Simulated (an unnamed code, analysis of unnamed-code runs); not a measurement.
**V_O in MgO (Fm-3m), charge +2**

Aim: the structure, spin and electronic states of V_O in MgO (Fm-3m) with charge +2. The model is a cell of 54 host atoms with 1 O taken out.

Calculated with the unnamed code; plane-wave PAW DFT, PBEsol; relaxation and single points of a defect supercell at fixed charge in a uniform background.

## (1) Starting point

The cell holds 53 atoms: 27 Mg and 26 O. Cell: a = 8.941 Å, b = 8.941 Å, c = 8.941 Å, α = 60.0°, β = 60.0°, γ = 60.0°. It derives from MgO (space group Fm-3m). Nearest the centre at fractional (0.500, 0.500, 0.500): Mg28 at 2.11 Å, Mg32 at 2.11 Å, Mg44 at 2.11 Å, Mg34 at 2.11 Å, Mg50 at 2.11 Å, Mg46 at 2.11 Å, O12 at 2.98 Å, O16 at 2.98 Å. The cell carries charge +2.

As a file:

```xyz
53
Lattice="0.0000 6.3223 6.3223 6.3223 0.0000 6.3223 6.3223 6.3223 0.0000" Properties=species:S:1:pos:R:3 pbc="T T T"
Mg    0.0000    0.0000    0.0000
O     2.1074    2.1074    2.1074
Mg    2.1074    2.1074    0.0000
O     4.2149    4.2149    2.1074
Mg    4.2149    4.2149    0.0000
O     6.3223    6.3223    2.1074
Mg    2.1074    0.0000    2.1074
O     4.2149    2.1074    4.2149
Mg    4.2149    2.1074    2.1074
O     6.3223    4.2149    4.2149
Mg    6.3223    4.2149    2.1074
O     8.4297    6.3223    4.2149
Mg    4.2149    0.0000    4.2149
O     6.3223    2.1074    6.3223
Mg    6.3223    2.1074    4.2149
O     8.4297    4.2149    6.3223
Mg    8.4297    4.2149    4.2149
O    10.5372    6.3223    6.3223
Mg    0.0000    2.1074    2.1074
O     2.1074    4.2149    4.2149
Mg    2.1074    4.2149    2.1074
O     4.2149    6.3223    4.2149
Mg    4.2149    6.3223    2.1074
O     6.3223    8.4297    4.2149
Mg    2.1074    2.1074    4.2149
O     4.2149    4.2149    6.3223
Mg    4.2149    4.2149    4.2149
Mg    6.3223    6.3223    4.2149
O     8.4297    8.4297    6.3223
Mg    4.2149    2.1074    6.3223
O     6.3223    4.2149    8.4297
Mg    6.3223    4.2149    6.3223
O     8.4297    6.3223    8.4297
Mg    8.4297    6.3223    6.3223
O    10.5372    8.4297    8.4297
Mg    0.0000    4.2149    4.2149
O     2.1074    6.3223    6.3223
Mg    2.1074    6.3223    4.2149
O     4.2149    8.4297    6.3223
Mg    4.2149    8.4297    4.2149
O     6.3223   10.5372    6.3223
Mg    2.1074    4.2149    6.3223
O     4.2149    6.3223    8.4297
Mg    4.2149    6.3223    6.3223
O     6.3223    8.4297    8.4297
Mg    6.3223    8.4297    6.3223
O     8.4297   10.5372    8.4297
Mg    4.2149    4.2149    8.4297
O     6.3223    6.3223   10.5372
Mg    6.3223    6.3223    8.4297
O     8.4297    8.4297   10.5372
Mg    8.4297    8.4297    8.4297
O    10.5372   10.5372   10.5372
```

The host's dielectric constants go in as inputs: 3.24 for the electrons alone, 10.37 with the ions, from a response run on this crystal (DFPT, PBEsol) at that run's own cell.

The cell's shortest repeat is 8.9 Å.

## (2) Relaxing the atoms, PBEsol

Each atom starts 0.05 Å or so off its site in a random direction: a symmetric start keeps its symmetry, and would miss off-centre moves and Jahn–Teller distortions. Forces are taken at the zone centre alone. The cell holds 2 electrons fewer than the neutral one, with a uniform background that keeps it neutral on the whole.

Contents of qp2.relax_smeared/input.yaml:

```yaml
crystal:
  lattice:
    - [0.0, 2.10743285, 2.10743285]
    - [2.10743285, 0.0, 2.10743285]
    - [2.10743285, 2.10743285, 0.0]
  atoms:
    - { symbol: Mg, position: [0.0, 0.0, 0.0] }
    - { symbol: O, position: [0.5, 0.5, 0.5] }
  supercell: [3, 3, 3]
  defects: [{ vacancy: 27 }]
total_charge: 2
basis:
  ecutwfc: 420
  xc_grid: 2
hamiltonian:
  xc: pbesol
  pseudopotentials: { kind: paw, paw: { folder: soft_1 }, xc_functional: pbe }
kpoints:
  mp_grid: { grid: [1, 1, 1] }
scf:
  occupations: { method: fermi_dirac, width: 0.01 }
  max_iter: 100
output:
  forces: true
  charged_corrections: { epsilon: 3.24, static_epsilon: 10.37 }
relax:
  f_tol: 0.01
  max_steps: 80
  random_displacement: { amplitude: 0.05, seed: 4054 }
checkpoint:
  write: "../qp2.relax_smeared.run"
  compress: false
  write_wavefunctions: true
  write_every: 100000
```

Command:

```
$ dft run input.yaml --threads 4 --pin off --max-ram 11304MiB --backend cpu --events-out ev --progress --plain --runs-dir out
```

Numbers of over 12 decimals in the logs are rounded to 6 here.

The program printed:

```text
[... repeated set-up lines and file paths are left out, and long positions are rounded to six places ...]
Engine: dft, aarch64-unknown-linux-gnu
Pseudopotentials: kind: paw
Pseudopotential: Mg, paw, valence charge 10, recommended cutoff 420 eV (normal), soft_1/Mg.paw
Pseudopotential: O, paw, valence charge 6, recommended cutoff 420 eV (normal), soft_1/O.paw
Functional definition: PBEsol
  exchange = pbesol_x
  correlation = pbesol_c
Crystal: 53 atoms, lattice volume = 505.423 Å³
Basis set: ecut = 420 eV, 9841 PW (Γ), exchange–correlation on 120×120×120 points (8 copies of the dense FFT grid, shifted against one another)
Bands: 265, of which v1, the nominal top of the filled ones, is band 212 counted from 1 (211 counted from 0)
Symmetry: 1 space group operations
k-points: 1
Non-local potential: Mg, projectors of the file, l = 0: 3, l = 1: 2, l = 2: 1
Non-local potential: O, projectors of the file, l = 0: 2, l = 1: 2, l = 2: 1
PAW form: soft (Blöchl's): semilocal exchange-correlation on the pseudo side does not see the compensation charge
PAW frozen core: Mg, regenerated for the run's functional, and the local potential with it (the file was generated under x = pbe(κ = 0.804, μ = 0.219515), c = pbe(β = 0.066725))
PAW frozen core: O, regenerated for the run's functional, and the local potential with it (the file was generated under x = pbe(κ = 0.804, μ = 0.219515), c = pbe(β = 0.066725))
PAW one-centre angular grid: Mg, 110 points (default); XC on 64 Gauss nodes
PAW one-centre angular grid: O, 110 points (default); XC on 64 Gauss nodes
Initial density: superposition of atomic densities (chi_scale 0.1, normalization cell, long waves kept (reshape's long-wave potential 0.30 eV rms))
Initial wavefunctions: pseudopotential atomic-orbital guess
Functional: x = pbesol(κ = 0.804, μ = 0.123457), c = pbesol(β = 0.046)
SCF iter   1: F=—  HF=-66301.688661 eV  |F-HF|=—  |Δ(HF+E_count)|=         —  Δρ=8.07e-2  dr2=1.92e1  ethr=3.10e-3  ⟨swp⟩=6.0  Hψ=1116  notcnv=0
preconditioner: auto → Resta (q_TF=auto, 2.650 Å⁻¹)  ε∞=3.5  [insulator: Δε(μ)=1.110 eV  Ē_g=15.153 eV  σ=0.010 eV  W_gap=1.00  n_scr=168 (ndim 8)  ℏωp=23.8 eV  f_vac=0.000  D(μ)=0.00/eV (n_scr^D=0)  ε∞_Penn≈3.5]
SCF iter   2: F=—  HF=-66298.790958 eV  |F-HF|=—  |Δ(HF+E_count)|=    2.90e0  Δρ=4.05e-2  dr2=5.96e0  ethr=3.10e-3  ⟨swp⟩=2.0  Hψ=495  notcnv=0  defer=48
SCF iter   3: F=—  HF=-66298.891848 eV  |F-HF|=—  |Δ(HF+E_count)|=   1.01e-1  Δρ=1.33e-2  dr2=2.67e0  ethr=1.41e-3  ⟨swp⟩=3.0  Hψ=410  notcnv=0  defer=48
SCF iter   4: F=—  HF=-66298.973386 eV  |F-HF|=—  |Δ(HF+E_count)|=   8.15e-2  Δρ=6.52e-3  dr2=5.59e-1  ethr=6.29e-4  ⟨swp⟩=2.0  Hψ=309  notcnv=0  defer=48
SCF iter   5: F=—  HF=-66298.938468 eV  |F-HF|=—  |Δ(HF+E_count)|=   3.49e-2  Δρ=4.62e-3  dr2=3.29e-1  ethr=1.32e-4  ⟨swp⟩=2.0  Hψ=222  notcnv=0  defer=48
SCF iter   6: F=—  HF=-66298.905456 eV  |F-HF|=—  |Δ(HF+E_count)|=   3.30e-2  Δρ=3.14e-3  dr2=1.88e-1  ethr=7.75e-5  ⟨swp⟩=2.0  Hψ=222  notcnv=0  defer=48
SCF iter   7: F=—  HF=-66298.881905 eV  |F-HF|=—  |Δ(HF+E_count)|=   2.36e-2  Δρ=1.99e-3  dr2=7.42e-2  ethr=4.44e-5  ⟨swp⟩=2.0  Hψ=222  notcnv=0  defer=48
SCF iter   8: F=—  HF=-66298.890693 eV  |F-HF|=—  |Δ(HF+E_count)|=   8.79e-3  Δρ=8.10e-3  dr2=1.26e0  ethr=1.75e-5  ⟨swp⟩=3.0  Hψ=265  notcnv=0  defer=48  recentre
SCF iter   9: F=—  HF=-66298.881108 eV  |F-HF|=—  |Δ(HF+E_count)|=   9.59e-3  Δρ=1.88e-3  dr2=6.82e-2  ethr=1.75e-5  ⟨swp⟩=2.0  Hψ=309  notcnv=0  defer=48
SCF iter  10: F=—  HF=-66298.876907 eV  |F-HF|=—  |Δ(HF+E_count)|=   4.20e-3  Δρ=1.20e-3  dr2=2.73e-2  ethr=1.61e-5  ⟨swp⟩=2.0  Hψ=220  notcnv=0  defer=48
SCF iter  11: F=—  HF=-66298.876065 eV  |F-HF|=—  |Δ(HF+E_count)|=   8.42e-4  Δρ=8.98e-4  dr2=1.55e-2  ethr=6.43e-6  ⟨swp⟩=1.0  Hψ=217  notcnv=0  defer=48
SCF iter  12: F=—  HF=-66298.875382 eV  |F-HF|=—  |Δ(HF+E_count)|=   6.82e-4  Δρ=3.25e-4  dr2=2.01e-3  ethr=3.66e-6  ⟨swp⟩=1.0  Hψ=217  notcnv=0  defer=48
SCF iter  13: F=—  HF=-66298.874457 eV  |F-HF|=—  |Δ(HF+E_count)|=   9.26e-4  Δρ=1.52e-4  dr2=4.39e-4  ethr=4.73e-7  ⟨swp⟩=1.0  Hψ=217  notcnv=0  defer=48
SCF iter  14: F=—  HF=-66298.874444 eV  |F-HF|=—  |Δ(HF+E_count)|=   1.28e-5  Δρ=3.60e-5  dr2=2.28e-5  ethr=1.04e-7  ⟨swp⟩=1.0  Hψ=217  notcnv=0  defer=48
SCF iter  15: F=—  HF=-66298.874444 eV  |F-HF|=—  |Δ(HF+E_count)|=   3.99e-8  Δρ=3.40e-5  dr2=2.25e-5  ethr=5.38e-9  ⟨swp⟩=1.0  Hψ=217  notcnv=0  defer=48
SCF iter  16: F=-66298.874443 eV  HF=-66298.874443 eV  |F-HF|=4.82e-9  |Δ(HF+E_count)|=   8.06e-7  Δρ=1.12e-6  dr2=9.60e-9  ethr=5.90e-10  ⟨swp⟩=2.0  Hψ=664  notcnv=0
SCF 1 converged in 16 iterations: F = -66298.874443 eV  dr2 = 9.60e-9
  greatest PAW one-centre occupation: 1.000 electrons in one spin orbital (limit 2), on the Mg atom at site 26 (counted from 0), in its partial waves of l = 0
relax step   1: F+E_penalty+E_count = -66298.87444298 eV  Δ(F+E_penalty+E_count) = +0.000e0 eV  max|allowed force component| = 2.701e0 eV/Å  Δτ_max = 0.0000 Å  (16 SCF iters, dr2 threshold 2.50e-6 eV, accepted)
[... the SCF cycles and remarks between the steps are left out from here to the last step ...]
relax step   2: F+E_penalty+E_count = -66301.11947125 eV  Δ(F+E_penalty+E_count) = -2.245e0 eV  max|allowed force component| = 8.941e-1 eV/Å  Δτ_max = 0.1590 Å  (7 SCF iters, dr2 threshold 1.00e-4 eV, accepted)
relax step   3: F+E_penalty+E_count = -66301.58582863 eV  Δ(F+E_penalty+E_count) = -4.664e-1 eV  max|allowed force component| = 1.874e-1 eV/Å  Δτ_max = 0.0721 Å  (6 SCF iters, dr2 threshold 5.00e-5 eV, accepted)
relax step   4: F+E_penalty+E_count = -66301.59730483 eV  Δ(F+E_penalty+E_count) = -1.148e-2 eV  max|allowed force component| = 1.456e-2 eV/Å  Δτ_max = 0.0117 Å  (5 SCF iters, dr2 threshold 2.19e-6 eV, accepted)
SCF iter   1: F=—  HF=-66301.598484 eV  |F-HF|=—  |Δ(HF+E_count)|=         —  Δρ=1.44e-4  dr2=5.55e-5  ethr=1.27e-7  ⟨swp⟩=4.0  Hψ=543  notcnv=0  defer=44
SCF iter   2: F=—  HF=-66301.597417 eV  |F-HF|=—  |Δ(HF+E_count)|=   1.07e-3  Δρ=7.53e-5  dr2=1.52e-5  ethr=1.31e-8  ⟨swp⟩=2.0  Hψ=306  notcnv=0  defer=44
SCF iter   3: F=—  HF=-66301.597417 eV  |F-HF|=—  |Δ(HF+E_count)|=   7.68e-7  Δρ=2.90e-5  dr2=3.17e-6  ethr=3.57e-9  ⟨swp⟩=2.0  Hψ=404  notcnv=0  defer=44
SCF iter   4: F=-66301.597416 eV  HF=-66301.597416 eV  |F-HF|=9.28e-9  |Δ(HF+E_count)|=   5.51e-7  Δρ=5.31e-6  dr2=7.37e-8  ethr=2.36e-11  ⟨swp⟩=3.0  Hψ=1017  notcnv=0
SCF 5 converged in 4 iterations: F = -66301.597416 eV  dr2 = 7.37e-8
relax step   5: F+E_penalty+E_count = -66301.59741598 eV  Δ(F+E_penalty+E_count) = -1.112e-4 eV  max|allowed force component| = 8.503e-4 eV/Å  Δτ_max = 0.0015 Å  (4 SCF iters, accepted)
NSCF: frozen V_eff on 1 k-points
the band table was solved once a step of the walk had ended and its energy, with any forces and stress, was formed, with the checks that follow a solve (1019 applications of the Hamiltonian). They found nothing against the state; [...]
SCF converged after 4 iterations
Free energy (F): -66301.597416 eV
Harris-Foulkes:  -66301.597416 eV  (|F-HF|=9.28e-9)
Internal energy: -66301.597416 eV  (E = F + TS)
E sigma→0 (E₀):  -66301.597416 eV
Fermi energy:    8.913406 eV
--- Per-component energies (eV) ---
  E_band       = -7970.698963
  E_kinetic    = 6366.062066
  E_local      = -46499.300126  (includes V_loc(G=0)·N_el)
  E_nonlocal   = 6631.938232
  E_hartree    = 15556.161676
  E_xc         = -2592.814399
  E_vxc        = -3339.642238  (∫ρ·V_xc dr)
  E_paw        = -11894.907467  (= ΣΔE_a)
  E_vpaw       = -2242.093710  (= ΣTr[D̂ρ^β])
  E_aug_tail   = 0.018346  (compensation charges beyond the density's cutoff)
  E_ewald      = -33871.262513
  E_core_change = 2.506769  (= ΣΔE_core)
  E_smearing   = -0.000000  (= −TS)
  E_closure    = 0.000000  (closes the sum)
  E_deformation_potential = 36.093712  (in the stress; not in F)
  Σ components = -66301.597416   (vs F -66301.597416, Δ=0.00e0)
--- Forces (eV/Å), atoms counted from 1 ---
  atom   1  Mg     0.00028111    -0.00027923     0.00025609
  atom   2  O     -0.00030247     0.00010931    -0.00021792
  [... 9 atoms left out ...]
  atom  12  O      0.00022724    -0.00016296    -0.00021578
  [... 3 atoms left out ...]
  atom  16  O     -0.00037246     0.00021135     0.00029643
  [... 11 atoms left out ...]
  atom  28  Mg    -0.00004690    -0.00002703     0.00054050
  atom  29  O      0.00027020     0.00027558     0.00037018
  [... 1 atom left out ...]
  atom  31  O      0.00023783    -0.00028261     0.00030560
  atom  32  Mg     0.00010717    -0.00003218     0.00019867
  [... 1 atom left out ...]
  atom  34  Mg    -0.00004476     0.00013630    -0.00014570
  [... 9 atoms left out ...]
  atom  44  Mg     0.00078943     0.00024500    -0.00009145
  [... 1 atom left out ...]
  atom  46  Mg     0.00003354    -0.00081641     0.00014106
  [... 3 atoms left out ...]
  atom  50  Mg     0.00007766    -0.00012115    -0.00011398
  [... 3 atoms left out ...]
  max |Σ_I F_I| component: 6.20e-5 eV/Å
--- Charged-cell corrections in eV (Makov–Payne, q = +2.000 e, ε = 10.370) ---
  F (periodic)     = -66301.597416  (uncorrected; the corrections below are reported, never added to it)
  E_corr1          = +1.006988  (monopole, q²α_M/2εL)
  F Makov-Payne    = -66300.590428  (F + E_corr1; no measured alignment; for a localised charge, not one spread in a band: unchecked)
  no potential alignment in this run, which stands beside a crystal: run the host's input off dft write-host-input, and read the two finished runs by dft place-levels (neither reads a slab, a wire or a sheet, whose cell leaves a vacuum)
--- Band table (eV) ---
  k-point 0: bands = ["-64.2593", "-64.2583", "-64.2583", "-64.2583", [... 257 left out ...] "20.0782", "20.0782", "20.0782", "20.1925"]
--- Relaxed structure (5 steps of the walk, 5 accepted, 0 SCFs on fresh bases) ---
  F+E_penalty+E_count = -66301.59741598 eV   max|allowed force component| = 8.503e-4 eV/Å
  atoms:
    - { symbol: Mg, position: [-0.000101, -0.000163, -0.000188] }
    - { symbol: O, position: [0.166207, 0.166162, 0.166123] }
    [... 9 atoms left out ...]
    - { symbol: O, position: [0.173297, 0.499842, 0.826408] }
    [... 3 atoms left out ...]
    - { symbol: O, position: [0.173280, 0.826456, 0.499813] }
    [... 11 atoms left out ...]
    - { symbol: Mg, position: [0.318506, 0.318449, 0.681205] }
    - { symbol: O, position: [0.499894, 0.499841, 0.826409] }
    [... 1 atom left out ...]
    - { symbol: O, position: [0.499896, 0.826435, 0.173218] }
    - { symbol: Mg, position: [0.318506, 0.681227, 0.318425] }
    [... 1 atom left out ...]
    - { symbol: Mg, position: [0.318508, 0.681234, 0.681195] }
    [... 9 atoms left out ...]
    - { symbol: Mg, position: [0.681290, 0.318455, 0.318411] }
    [... 1 atom left out ...]
    - { symbol: Mg, position: [0.681288, 0.318442, 0.681206] }
    [... 3 atoms left out ...]
    - { symbol: Mg, position: [0.681288, 0.681228, 0.318422] }
    [... 3 atoms left out ...]
```

Wall time 16 s (4 threads of Arm Neoverse V1, shared host); peak memory 0.73 GiB.

Relaxation path:

```tsv
step	energy less that of the first step (eV)	largest force component (eV/Å)
1	0.0000	2.7007
2	-2.2450	0.8941
3	-2.7114	0.1874
4	-2.7229	0.0146
5	-2.7230	0.0008
```

The atoms that moved most (Å, from the sites as typed, ahead of the random displacement, the mean shift of all atoms taken out):

```tsv
atom	dx	dy	dz	length
Mg46	0.000	0.186	0.000	0.186
Mg44	-0.186	0.000	0.000	0.186
Mg28	0.000	0.000	-0.186	0.186
Mg50	0.000	0.000	0.186	0.186
Mg34	0.186	0.000	0.000	0.186
Mg32	0.000	-0.186	0.000	0.186
O22	0.043	0.000	0.043	0.060
O31	0.000	0.043	-0.043	0.060
```

The largest force component ends at 0.0009 eV/Å, within the tolerance of 0.01 eV/Å. The energy fell by 2.72 eV, counted from the randomly displaced start.

Neighbours of the ideal centre at the end:

```tsv
atom	distance (Å)
Mg34	2.291
Mg46	2.292
Mg50	2.292
Mg28	2.295
Mg32	2.295
Mg44	2.296
O29	2.917
O33	2.918
O45	2.918
O12	2.920
O16	2.920
O24	2.920
O31	2.920
O39	2.920
O43	2.921
O10	2.923
```

(Continued in part 2 of 2.)

[Logs are printed without paths, hosts, clocks, repeated set-up lines and the standing remarks that a program may print on its own settings, such as how far it seeks lower states.]

[Hosts, paths, dates, database ids (printed as entryN), source tags and the programs' standing remarks are cut or masked in the printed files.]

[A defect's name tells the site on which it was built; relaxed atoms can leave that site.]

[For some hosts the program warned that the k-mesh of the response run may be too coarse for force constants and the static dielectric constant; such warnings are not shown here.]
